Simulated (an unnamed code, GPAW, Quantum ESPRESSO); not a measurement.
# Monolayer Ta2CS2: surface electronic structure, part 3 of 8

Wanted: the bands by layer, the work function or ionisation potential, and valence spectra of monolayer Ta2CS2. Spin–orbit coupling is left out of the bands unless a step names it.

unnamed code, Quantum ESPRESSO 7.5 and GPAW 26.7.0; DFT, LDA, plane-wave PAW, default files, scalar-relativistic (the session's first sound run).

So far, work function, upper face (eV): step 3 (relaxing the atoms) 5.67.

## Step 4: Bands by layer (continued)

Shapes are the site's partial DOS without matrix elements, which overweights lines from ligand s bands. Table of intensity by emission energy less the core level's binding energy, zero at the Fermi level; read off at these points; 7 of 10 lines; values in % of the unpolarised maximum:

```csv
emission energy less the core level's binding energy (eV),S K-beta,"S K-beta, E along x","S K-beta, E along y","S K-beta, E along z","S L2,3",Ta L-beta5,C K
-16.0,0.437,0.420,0.420,0.471,2.52,11.6,0.145
-15.0,0.647,0.603,0.603,0.734,6.56,15.2,0.225
-14.0,1.26,1.16,1.16,1.45,28.1,19.9,0.638
-13.0,2.16,1.92,1.92,2.65,88.0,25.0,1.12
-12.0,1.63,1.41,1.41,2.07,41.4,28.8,0.711
-11.0,1.39,1.36,1.36,1.46,12.9,30.9,0.643
-10.0,1.56,1.57,1.57,1.53,3.41,33.0,0.696
-9.0,2.29,2.35,2.35,2.15,1.77,38.3,1.21
-8.0,4.48,4.75,4.75,3.94,1.35,48.4,3.71
-7.0,11.6,11.9,11.9,11.2,3.72,63.3,24.1
-6.0,26.5,28.9,28.9,21.7,4.95,80.5,40.6
-5.0,57.3,66.0,66.0,39.8,2.72,94.7,79.0
-4.0,68.2,64.3,64.3,76.0,4.79,100.0,40.1
-3.0,93.6,85.2,85.2,110,6.02,95.6,20.2
-2.6,99.9,92.5,92.5,115,6.78,91.8,20.0
-2.5,99.4,91.5,91.5,115,6.99,90.7,21.2
-2.0,77.4,68.6,68.6,95.0,4.16,84.4,17.7
-1.0,33.1,31.8,31.8,35.6,0.804,69.4,9.07
0.0,13.9,12.9,12.9,13.9,0.281,53.1,5.25
1.0,3.94,3.68,3.68,4.22,0.164,38.2,0.505
```

Recipe: projected DOS times atomic cross section and asymmetry factor (unpolarised light, 45° from the beam), occupied states only, Fermi edge at 300 K, a Lorentzian width of 0.05 eV growing by 0.05 eV per eV of binding energy, and a resolution of 0.15 eV. Each atom is damped by exp[−depth/(λ cos θ)], θ = 60° from the normal, λ from the universal curve. The files freeze Ta 4f, so the spectra stop above those lines. Curves are cut 10 eV under the photon energy, above any shell that the free atom's threshold puts out of reach, or at the lower edge of the window: 11.2 eV at 21.2 eV, 16.4 eV at 40.8 eV, 16.4 eV at 1253.6 eV, 16.4 eV at 1486.7 eV and 16.4 eV at 9251.7 eV. A star in tables and legends marks shells that hold the states left over by the projection (0.9 % of the filled ones), a stand-in for orbitals that the files don't project on. Matrix elements of the solid and inelastic losses aren't modelled, nor non-dipole terms, which matter above 3 keV.

Share of each shell in the spectrum's area (%), by photon energy:

```csv
shell,21.2 eV,40.8 eV,1253.6 eV,1486.7 eV,9251.7 eV
S 3s,0.0,6.1,20.6,20.4,25.0
S 3p,16.5,13.0,17.5,15.2,3.9
Ta 6s,0.0,0.1,1.3,1.5,6.6
Ta 5d,68.1,64.2,57.5,60.2,62.3
C 2s,0.2,3.1,2.5,2.2,1.1
C 2p,15.1,13.4,0.3,0.2,0.0
```

Regions along c: top from 11.4 to 17.0 Å, middle from 9.2 to 11.3 Å. The top region's edge passes close to a layer, so the weights are only a guide.

States with weight above 0.08 nearest the zero at K of the zone, within the window kept, -7.5 to 3.2 eV (levels that the program groups as degenerate share a row):

```csv
E (eV),"weight, total","weight, top","weight, middle"
-6.07,2.00,0.35,1.30
-5.20,1.00,0.45,0.10
-5.17,1.00,0.42,0.17
-3.79,1.00,0.21,0.58
-3.67,2.00,0.80,0.41
-3.38,2.00,0.85,0.29
0.74,2.00,0.50,0.99
0.96,1.00,0.32,0.35
3.09,2.00,0.64,0.72
```

States with weight above 0.08 nearest the zero at Γ of the zone, within the window kept, -7.5 to 3.2 eV (levels that the program groups as degenerate share a row):

```csv
E (eV),"weight, total","weight, top","weight, middle"
-7.17,1.00,0.27,0.45
-5.14,2.00,0.34,1.32
-3.78,1.00,0.44,0.12
-2.31,2.00,0.84,0.32
-1.92,1.00,0.38,0.24
-0.91,2.00,0.49,1.02
-0.26,2.00,0.81,0.38
0.13,1.00,0.30,0.41
1.90,2.00,0.64,0.71
2.04,1.00,0.25,0.49
```

States with weight above 0.08 nearest the zero at M of the zone, within the window kept, -7.5 to 3.2 eV (levels that the program groups as degenerate share a row):

```csv
E (eV),"weight, total","weight, top","weight, middle"
-4.32,1.00,0.27,0.45
-4.16,1.00,0.33,0.33
-2.59,1.00,0.45,0.10
-2.40,1.00,0.40,0.21
-2.08,1.00,0.38,0.24
-1.62,1.00,0.39,0.23
1.86,1.00,0.31,0.37
2.22,1.00,0.27,0.46
2.79,1.00,0.24,0.52
3.12,1.00,0.31,0.38
```

The largest force component on a free atom is 0.129 eV/Å. The relaxation held a dispersion term that this run leaves out, so the two needn't agree; the term doesn't enter the levels. At the Fermi level the DOS is 1.83 states/eV a cell, and on the broadened curves Ta 5d holds 51 % of the total there.

## Step 5: Quantum ESPRESSO: self-consistent run

This step: DFT, LDA, plane waves, ultrasoft GBRV pseudopotentials, scalar-relativistic (Quantum ESPRESSO 7.5).

The main run's cell is run in Quantum ESPRESSO, with other potentials, to see which digits hang on the program.

File scf.in:

```
&control
  calculation = 'scf'
  prefix = 'pes'
  outdir = './tmp'
  pseudo_dir = './pp'
  tprnfor = .true.
/
&system
  ibrav = 0
  nat = 5
  ntyp = 3
  ecutwfc = 40.0
  ecutrho = 200.0
  occupations = 'smearing'
  nbnd = 29
  smearing = 'fd'
  degauss = 0.00367
/
&electrons
  conv_thr = 3e-08
  mixing_beta = 0.3
  electron_maxstep = 120
  mixing_mode = 'local-TF'
/
ATOMIC_SPECIES
S 32.0600 s_lda_v1.4.uspp.F.UPF
Ta 180.9479 ta_lda_v1.uspp.F.UPF
C 12.0110 c_lda_v1.2.uspp.F.UPF
CELL_PARAMETERS angstrom
 3.287842823 0.000000000 0.000000000
 -1.643921412 2.847355408 0.000000000
 0.000000000 0.000000000 20.571819814
ATOMIC_POSITIONS crystal
S 0.333333333 0.666666667 0.632580388
Ta 0.000000000 -0.000000000 0.555809402
C 0.666666667 0.333333333 0.500000000
Ta 0.333333333 0.666666667 0.444190598
S 0.000000000 -0.000000000 0.367419612
K_POINTS automatic
12 12 1 0 0 0
```

The run is started by

```bash
OMP_NUM_THREADS=1 mpirun -n 4 pw.x -nk 4 -in scf.in > scf.out
```

Numbers of over 12 decimals in the logs are rounded to 6 here.

Log:

```text
Program PWSCF v.7.5 starts

     This program is part of the open-source Quantum ESPRESSO suite
     for quantum simulation of materials; please cite
         "P. Giannozzi et al., J. Phys.:Condens. Matter 21 395502 (2009);
         "P. Giannozzi et al., J. Phys.:Condens. Matter 29 465901 (2017);
         "P. Giannozzi et al., J. Chem. Phys. 152 154105 (2020);
          URL
     in publications or presentations arising from this work. More details at

     Parallel version (MPI & OpenMP), running on       4 processor cores
     Number of MPI processes:                 4
     Threads/MPI process:                     1

     MPI processes distributed on     1 nodes
     64811 MiB available memory on the printing compute node when the environment starts

     Current dimensions of program PWSCF are:
     Max number of different atomic species (ntypx) = 10
     Max number of k-points (npk) =  40000
     Max angular momentum in pseudopotentials (lmaxx) =  4
     Message from routine setup:
     using ibrav=0 with symmetry is DISCOURAGED, use correct ibrav instead

     K-points division:     npool     =       4
     Subspace diagonalization in iterative solution of the eigenvalue problem:
     a serial algorithm will be used

     G-vector sticks info
     --------------------
     sticks:   dense  smooth     PW     G-vecs:    dense   smooth      PW
     Sum         517     433    121                61747    44557    7395

     Using Slab Decomposition

     bravais-lattice index     =            0
     lattice parameter (alat)  =       6.2131  a.u.
     unit-cell volume          =    1299.6369 (a.u.)^3
     number of atoms/cell      =            5
     number of atomic types    =            3
     number of electrons       =        42.00
     number of Kohn-Sham states=           29
     kinetic-energy cutoff     =      40.0000  Ry
     charge density cutoff     =     200.0000  Ry
     scf convergence threshold =      3.0E-08
     mixing beta               =       0.3000
     number of iterations used =            8  local-TF  mixing
     Exchange-correlation= SLA  PZ   NOGX NOGC
                           (   1   1   0   0   0   0   0)

     celldm(1)=   6.213122  celldm(2)=   0.000000  celldm(3)=   0.000000
     celldm(4)=   0.000000  celldm(5)=   0.000000  celldm(6)=   0.000000

     crystal axes: (cart. coord. in units of alat)
               a(1) = (   1.000000   0.000000   0.000000 )
               a(2) = (  -0.500000   0.866025   0.000000 )
               a(3) = (   0.000000   0.000000   6.256935 )

     reciprocal axes: (cart. coord. in units 2 pi/alat)
               b(1) = (  1.000000  0.577350 -0.000000 )
               b(2) = (  0.000000  1.154701  0.000000 )
               b(3) = (  0.000000 -0.000000  0.159823 )

     PseudoPot. # 1 for S  read from file:
     ./pp/s_lda_v1.4.uspp.F.UPF
     Pseudo is Ultrasoft + core correction, Zval =  6.0
     Generated by new atomic code, or converted to UPF format
     Using radial grid of  907 points,  6 beta functions with:
                l(1) =   0
                l(2) =   0
                l(3) =   1
                l(4) =   1
                l(5) =   2
                l(6) =   2
     Q(r) pseudized with  8 coefficients,  rinner =    1.300   1.300   1.300
                                                       1.300   1.300

     PseudoPot. # 2 for Ta read from file:
     ./pp/ta_lda_v1.uspp.F.UPF
     Pseudo is Ultrasoft + core correction, Zval = 13.0
     Generated by new atomic code, or converted to UPF format
     Using radial grid of  921 points,  7 beta functions with:
                l(1) =   0
                l(2) =   0
                l(3) =   1
                l(4) =   1
                l(5) =   2
                l(6) =   2
                l(7) =   3
     Q(r) pseudized with  6 coefficients,  rinner =    1.300   1.300   1.300
                                                       1.300   1.300   1.300
                                                       1.300

     PseudoPot. # 3 for C  read from file:
     ./pp/c_lda_v1.2.uspp.F.UPF
     Pseudo is Ultrasoft + core correction, Zval =  4.0
     Generated by new atomic code, or converted to UPF format
     Using radial grid of  721 points,  4 beta functions with:
                l(1) =   0
                l(2) =   0
                l(3) =   1
                l(4) =   1
     Q(r) pseudized with  8 coefficients,  rinner =    1.100   1.100   1.100

     atomic species   valence    mass     pseudopotential
     S                 6.00    32.06000     S ( 1.00)
     Ta               13.00   180.94790     Ta( 1.00)
     C                 4.00    12.01100     C ( 1.00)

     12 Sym. Ops., with inversion, found ( 6 have fractional translation)

   Cartesian axes

     site n.     atom                  positions (alat units)
         1        S      tau(   1) = (  -0.0000000   0.5773503   3.9580146  )
         2        Ta     tau(   2) = (   0.0000000   0.0000000   3.4776635  )
         3        C      tau(   3) = (   0.5000000   0.2886751   3.1284676  )
         4        Ta     tau(   4) = (  -0.0000000   0.5773503   2.7792718  )
         5        S      tau(   5) = (   0.0000000   0.0000000   2.2989207  )

     number of k points=    19  Fermi-Dirac smearing, width (Ry)=  0.0037
                       cart. coord. in units 2pi/alat
        k(    1) = (   0.0000000   0.0000000   0.0000000), wk =   0.0138889
        k(    2) = (   0.0000000   0.0962250   0.0000000), wk =   0.0833333
        k(    3) = (   0.0000000   0.1924501   0.0000000), wk =   0.0833333
        k(    4) = (   0.0000000   0.2886751   0.0000000), wk =   0.0833333
        k(    5) = (   0.0000000   0.3849002   0.0000000), wk =   0.0833333
        k(    6) = (   0.0000000   0.4811252   0.0000000), wk =   0.0833333
        k(    7) = (   0.0000000  -0.5773503   0.0000000), wk =   0.0416667
        k(    8) = (   0.0833333   0.1443376   0.0000000), wk =   0.0833333
        k(    9) = (   0.0833333   0.2405626   0.0000000), wk =   0.1666667
        k(   10) = (   0.0833333   0.3367877   0.0000000), wk =   0.1666667
        k(   11) = (   0.0833333   0.4330127   0.0000000), wk =   0.1666667
        k(   12) = (   0.0833333   0.5292377   0.0000000), wk =   0.1666667
        k(   13) = (   0.1666667   0.2886751   0.0000000), wk =   0.0833333
        k(   14) = (   0.1666667   0.3849002   0.0000000), wk =   0.1666667
        k(   15) = (   0.1666667   0.4811252   0.0000000), wk =   0.1666667
        k(   16) = (   0.1666667   0.5773503   0.0000000), wk =   0.0833333
        k(   17) = (   0.2500000   0.4330127   0.0000000), wk =   0.0833333
[...]
estimated scf accuracy    <       0.00006252 Ry

     iteration # 12     ecut=    40.00 Ry     beta= 0.30
     Davidson diagonalization with overlap
     ethr =  1.49E-07,  avg # of iterations =  3.9

     negative rho (up, down):  1.950E-01 0.000E+00

     total energy              =    -343.90692903 Ry
     estimated scf accuracy    <       0.00005800 Ry

     iteration # 13     ecut=    40.00 Ry     beta= 0.30
     Davidson diagonalization with overlap
     ethr =  1.38E-07,  avg # of iterations =  2.9

     negative rho (up, down):  1.950E-01 0.000E+00

     total energy              =    -343.90693682 Ry
     estimated scf accuracy    <       0.00000144 Ry

     iteration # 14     ecut=    40.00 Ry     beta= 0.30
     Davidson diagonalization with overlap
     ethr =  3.44E-09,  avg # of iterations =  5.1

     negative rho (up, down):  1.950E-01 0.000E+00

     total energy              =    -343.90693770 Ry
     estimated scf accuracy    <       0.00000161 Ry

     iteration # 15     ecut=    40.00 Ry     beta= 0.30
     Davidson diagonalization with overlap
     ethr =  3.44E-09,  avg # of iterations =  2.0

     negative rho (up, down):  1.950E-01 0.000E+00

     total energy              =    -343.90693775 Ry
     estimated scf accuracy    <       0.00000026 Ry

     iteration # 16     ecut=    40.00 Ry     beta= 0.30
     Davidson diagonalization with overlap
     ethr =  6.23E-10,  avg # of iterations =  3.8

     negative rho (up, down):  1.950E-01 0.000E+00

     total energy              =    -343.90693782 Ry
     estimated scf accuracy    <       0.00000012 Ry

     iteration # 17     ecut=    40.00 Ry     beta= 0.30
     Davidson diagonalization with overlap
     ethr =  2.86E-10,  avg # of iterations =  2.0

     negative rho (up, down):  1.950E-01 0.000E+00

     End of self-consistent calculation

          k = 0.0000 0.0000 0.0000 (  5623 PWs)   bands (ev):

   -66.6384 -66.5906 -33.4290 -33.0582 -33.0582 -32.9656 -32.9656 -32.9203
   -12.6506 -11.9285  -9.7449  -5.2978  -3.2633  -3.2633  -1.9082  -0.4318
    -0.4318  -0.0438   0.9684   0.9684   1.6126   1.6126   2.0083   3.7792
     3.7792   3.9143   5.1533   5.1533   6.3738

          k = 0.0000 0.0962 0.0000 (  5577 PWs)   bands (ev):

   -66.6365 -66.5901 -33.4218 -33.0945 -33.0680 -32.9854 -32.9671 -32.9120
   -12.5234 -11.8541  -9.7559  -5.1452  -3.5004  -3.1937  -1.6322  -1.0662
    -0.4072   0.1031   0.4065   0.5380   1.3658   1.9772   2.4049   3.7618
     3.9471   4.3083   4.9830   5.1854   6.6500

          k = 0.0000 0.1925 0.0000 (  5543 PWs)   bands (ev):

   -66.6313 -66.5891 -33.4053 -33.1798 -33.0934 -33.0363 -32.9727 -32.9043
   -12.1660 -11.6474  -9.7864  -4.7267  -3.8181  -3.0261  -1.9678  -1.3280
    -0.8084  -0.4736   0.1584   0.2198   0.8102   2.3190   2.8733   3.8359
     4.5101   4.5544   5.1969   5.5090   7.2479

          k = 0.0000 0.2887 0.0000 (  5553 PWs)   bands (ev):

   -66.6237 -66.5880 -33.3965 -33.2815 -33.1259 -33.0907 -32.9828 -32.9089
   -11.6566 -11.3594  -9.8052  -4.3774  -3.7650  -2.8788  -2.7163  -2.1360
    -1.0869  -0.6766  -0.0539   0.1083   0.2494   2.6945   3.2754   3.8837
     4.7322   5.0511   5.3480   6.5878   7.2660

          k = 0.0000 0.3849 0.0000 (  5551 PWs)   bands (ev):

   -66.6153 -66.5877 -33.4243 -33.3640 -33.1567 -33.1116 -32.9947 -32.9257
   -11.1520 -11.0750  -9.7065  -4.7103  -3.3569  -2.9994  -2.8594  -2.7316
    -1.5845  -0.7380  -0.2669  -0.1094   0.1336   3.2639   3.7123   3.8401
     5.0057   5.1327   5.9794   7.1159   7.7767

          k = 0.0000 0.4811 0.0000 (  5556 PWs)   bands (ev):

   -66.6082 -66.5884 -33.4777 -33.4075 -33.1787 -33.0976 -33.0039 -32.9491
[...]
4.9928   5.4371   6.3819   7.1849   7.5836

          k = 0.0000-0.5774 0.0000 (  5556 PWs)   bands (ev):

[...]
5.0034   5.4410   6.5107   6.7943   7.7075

          k = 0.0833 0.1443 0.0000 (  5549 PWs)   bands (ev):

[...]
4.2076   4.6525   5.0698   5.2810   7.0811

          k = 0.0833 0.2406 0.0000 (  5543 PWs)   bands (ev):

[...]
4.6851   4.7667   5.0493   6.2282   7.4580

          k = 0.0833 0.3368 0.0000 (  5554 PWs)   bands (ev):

[...]
4.8035   5.1148   5.6013   6.9061   7.5639

          k = 0.0833 0.4330 0.0000 (  5565 PWs)   bands (ev):

[...]
4.9635   5.3389   6.0458   7.2868   8.0314

          k = 0.0833 0.5292 0.0000 (  5566 PWs)   bands (ev):

[...]
5.1386   5.4014   6.2303   7.0828   7.7304

          k = 0.1667 0.2887 0.0000 (  5566 PWs)   bands (ev):

[...]
4.8450   5.0914   5.2582   6.6882   7.6270

          k = 0.1667 0.3849 0.0000 (  5562 PWs)   bands (ev):

[...]
5.1607   5.3124   5.8145   6.8354   7.7093

          k = 0.1667 0.4811 0.0000 (  5551 PWs)   bands (ev):

[...]
5.2149   5.4750   5.9998   7.3721   7.6736

          k = 0.1667 0.5774 0.0000 (  5548 PWs)   bands (ev):

[...]
5.2200   5.6585   5.9618   7.3318   7.4678

          k = 0.2500 0.4330 0.0000 (  5544 PWs)   bands (ev):

[...]
-10.6833 -10.6739  -9.5593  -4.5572  -3.8099  -3.1107  -2.9340  -2.2937
    -1.7776  -1.7435  -1.3518  -0.8304   1.9273   2.1190   4.3475   4.4676
     5.0927   5.5842   6.5884   6.7282   7.7484

          k = 0.2500 0.5292 0.0000 (  5536 PWs)   bands (ev):

   -66.5997 -66.5915 -33.4279 -33.3822 -33.3161 -33.1318 -33.0171 -32.9645
   -10.5623 -10.5210  -9.4066  -4.6856  -3.8898  -3.1686  -3.0472  -2.0187
    -1.9786  -1.7380  -1.5294  -1.1088   1.8665   2.7859   3.6472   4.6976
     5.0475   5.5948   6.6933   7.0940   7.8198

          k = 0.3333 0.5774 0.0000 (  5550 PWs)   bands (ev):

   -66.5950 -66.5950 -33.3856 -33.3743 -33.3743 -33.1535 -32.9894 -32.9894
   -10.4740 -10.4740  -9.3992  -4.1965  -4.1965  -3.3199  -3.2894  -1.9115
    -1.7884  -1.7884  -1.5095  -1.5095   2.6171   2.6171   2.8424   4.9748
     4.9748   5.4315   6.9117   7.3955   7.9489

     the Fermi energy is     1.8767 ev

!    total energy              =    -343.90693782 Ry
     estimated scf accuracy    <       0.00000001 Ry
     smearing contrib. (-TS)   =      -0.00119145 Ry
     internal energy E=F+TS    =    -343.90574637 Ry

     The total energy is F=E-TS. E is the sum of the following terms:
     one-electron contribution =   -2138.30057411 Ry
     hartree contribution      =    1070.38646243 Ry
     xc contribution           =    -104.68118524 Ry
     ewald contribution        =     828.68955054 Ry

     convergence has been achieved in  17 iterations

     negative rho (up, down):  1.950E-01 0.000E+00

     Forces acting on atoms (cartesian axes, Ry/au):

     atom    1 type  1   force =     0.00000000    0.00000000    0.00539666
     atom    2 type  2   force =     0.00000000    0.00000000    0.00424977
     atom    3 type  3   force =     0.00000000    0.00000000    0.00000000
     atom    4 type  2   force =    -0.00000000    0.00000000   -0.00424977
     atom    5 type  1   force =     0.00000000   -0.00000000   -0.00539666

     Total force =     0.009714     Total SCF correction =     0.000438

     XML data file, charge density, pseudopotentials, collected wavefunctions

     Called by init_run:

     Called by electrons:

     Called by c_bands:

     Called by *egterg:

     Called by h_psi:

     General routines

     Parallel routines

=------------------------------------------------------------------------------=
   JOB DONE.
=------------------------------------------------------------------------------=
```

Hardware: 4 MPI ranks of Arm Neoverse V2, shared host.

This step gave:

| Item | Value |
| --- | --- |
| free energy | -4679.0923 eV |
| Fermi energy | 1.877 eV |

## Step 6: Quantum ESPRESSO: planar potential

pp.x writes the bare plus Hartree potential and average.x takes its planar mean, whose flat part in the vacuum is the vacuum level.

File pp.in:

```
&inputpp
  prefix = 'pes'
  outdir = './tmp'
  filplot = 'v.dat'
  plot_num = 11
/
```

File average.in:

```
1
v.dat
1.0
400
3
3.779
```

The run is started by

```bash
OMP_NUM_THREADS=1 pp.x -in pp.in > pp.out
OMP_NUM_THREADS=1 average.x < average.in > average.out
```

Log:

```text
[banner, memory and clock lines left out]
Program POST-PROC v.7.5 starts

          URL

     ./tmp/pes.save/

     IMPORTANT: XC functional enforced from input :
     Exchange-correlation= PZ
                           (   1   1   0   0   0   0   0)
     Any further DFT definition will be discarded
     Please, verify this is what you really want

     G-vector sticks info

     negative rho (up, down):  1.950E-01 0.000E+00

     Calling punch_plot, plot_num =  11
     Writing data to file  v.dat
     Message from routine chdens:
     namelist plot not found or invalid, exiting
```

This step gave:

- work function, upper face: 5.678 eV
- work function, lower face: 5.678 eV

From the Fermi level. Planar mean, electrostatic potential against z:

```csv
z (Å),"planar mean, electrostatic potential (eV)"
0.0,5.68
0.5,5.68
1.0,5.68
1.5,5.68
2.0,5.68
2.5,5.68
3.0,5.68
3.5,5.68
4.0,5.68
4.5,5.67
5.0,5.66
5.5,5.61
6.0,5.34
6.5,3.98
7.0,-2.31
7.5,-12.4
8.0,-8.19
8.5,-6.20
9.0,-7.07
9.5,-7.46
10.0,-9.54
10.5,-9.98
11.0,-7.57
11.5,-7.08
12.0,-6.44
12.5,-7.17
13.0,-12.7
13.5,-4.04
14.0,3.55
14.5,5.25
15.0,5.59
15.5,5.66
16.0,5.67
16.5,5.68
17.0,5.68
17.5,5.68
18.0,5.68
18.5,5.68
19.0,5.68
19.5,5.68
20.0,5.68
20.5,5.68
```

(Part 3 of 8 ends here.)

[Logs are printed without paths, hosts, clocks, repeated set-up lines and the standing remarks that a program may print on its own settings, such as how far it seeks lower states.]

[Hosts, paths, dates, database ids (printed as entryN), source tags and the programs' standing remarks are cut or masked in the printed files.]

[Maps of the electrostatic potential energy from the unnamed code leave out the sawtooth potential of an applied field or a dipole correction, so their vacuum need not be flat; work functions include it.]
